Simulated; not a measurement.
# Re (P6_3/mmc, 2 atoms in the cell): optical mode 2 E2g against strain, fitted and tested on a withheld row

System: Re (P6_3/mmc, 2 atoms in the cell), 2 Re in the cell. From the study “Re (P6_3/mmc, 2 atoms in the cell): modes against uniaxial strain along c”.

Method: DFT PBEsol, scalar-relativistic, plane waves, PAW; PAW set soft_1. Settings shared by all rows: cutoff 420 eV. These are harmonic frequencies at zero temperature: anharmonic shifts, linewidths and thermal expansion are left out. Spin-orbit coupling is left out, which can matter for the heavy elements here. The PAW files were made for PBE; the program adapts parts of them to the functional of the run, but their partial waves stay those of PBE, an approximation that was not tested in this session. Only the zone centre was solved, so an instability at another wavevector cannot show here.

Optical modes are counted from below at rest and tracked from member to member by their patterns, and modes that stay within 0.3 cm⁻¹ of each other stand once; labels, where given, are those at rest; the edges not held and the atoms are relaxed in each cell; all runs use 18×18×12 k points and Methfessel-Paxton smearing of 0.2 eV.

Computed values, one withheld:

```csv
strain (%),optical mode 2 E2g (cm⁻¹)
-4,129.60
-3,124.14
-2,120.17
-1,118.54
0,117.09
1,116.23
2,115.50
3,?
4,113.41
```

What optical mode 2 E2g should the row at strain = 3 % hold? Fit a suitable law to the other rows.

**Law.** A mode that keeps its pattern shifts smoothly with strain, linearly at first; a cubic holds the slope and its change. In symbols, ω = c0 + c1 x + c2 x² + c3 x³, x in %, with optical mode 2 E2g in cm⁻¹.

**Fit.** Least squares on 8 rows gives c0 = 116.968, c1 = -0.94331, c2 = 0.28018 and c3 = -0.06739.

```csv
strain (%),computed,fit,computed − fit
-4,129.60,129.537,0.063
-3,124.14,124.139,0.001
-2,120.17,120.514,-0.344
-1,118.54,118.259,0.281
0,117.09,116.968,0.122
1,116.23,116.237,-0.007
2,115.50,115.663,-0.163
4,113.41,113.365,0.045
```

At zero strain the mode shifts by -0.943 cm⁻¹, or -0.806 %, for each percent of strain.

**Prediction.** At strain = 3 % the law predicts 114.840 cm⁻¹. The computed value is 114.51 cm⁻¹, 0.330 below the prediction (0.3 % of it). The row lies between fitted rows, so this is an interpolation. The miss is 1.9 times the rms residual of the fit, 0.175.

Measured cost of this study's runs, whether or not they are used above (PBEsol, Re, 2 atoms, cutoff 420 eV), all on 4 threads of Intel Xeon at 2.50GHz (Skylake/Cascade Lake), shared host:

| run | k-mesh | runs | wall time |
| --- | --- | --- | --- |
| cell relaxation | 18×18×10 | 1 | 19 s |
| cell relaxation | 18×18×12 | 9 | 16 to 57 s each |
| DFPT phonons | 18×18×12 | 9 | 47 to 64 s each |

[Logs are printed without paths, hosts, clocks, repeated set-up lines and the standing remarks that a program may print on its own settings, such as how far it seeks lower states.]

[Hosts, paths, dates, database ids (printed as entryN), source tags and the programs' standing remarks are cut or masked in the printed files.]
